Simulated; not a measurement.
Computed results, one entry a study.

```json
{"subject": "Bi2Te3 (Tellurobismuthite): spin-orbit coupling beyond the local functionals", "lattice_ang": [[2.193, 1.2661, 10.1657], [-2.193, 1.2661, 10.1657], [0.0, -2.5323, 10.1657]], "atoms": [["Bi", 0.4, 0.4, 0.4], ["Bi", 0.6, 0.6, 0.6], ["Te", 0.0, 0.0, 0.0], ["Te", 0.2095, 0.2095, 0.2095], ["Te", 0.7905, 0.7905, 0.7905]], "method": "DFT, HSE06 with spin-orbit coupling, plane waves, PAW (and 1 further level or step)", "program": "unnamed code", "settings_of_one_run": "cutoff 420 eV, 4×4×4 k-mesh, smearing width 0.02 eV, default PAW, PAW set soft 2", "cost": "2 runs, 4.6 min in all on 1 × NVIDIA H100 80GB HBM3 (shared by 6 runs) with 3 threads of AMD EPYC 7R13 (Zen 3), shared host (the runs of this entry)", "notes": "The cell and positions come from the Crystallography Open Database and are kept as given unless a step says otherwise. The lattice is static and excitons are left out.", "results": {"hse06": "0.64 eV", "hse06_soc": "0.31 eV"}}
```

[Paths, hosts, dates, memory and timing lines, banners, echoed tables and standing remarks are left out of the program output.]

[Logs are printed without paths, hosts, clocks, repeated set-up lines and the standing remarks that a program may print on its own settings, such as how far it seeks lower states.]

[Runs of the session that timed out or met a known fault of the program may be left out.]

[Cells called generated may have been cut or substituted from an entry of the Crystallography Open Database or the Materials Project.]

[Hosts, paths, dates, database ids (printed as entryN), source tags and the programs' standing remarks are cut or masked in the printed files.]
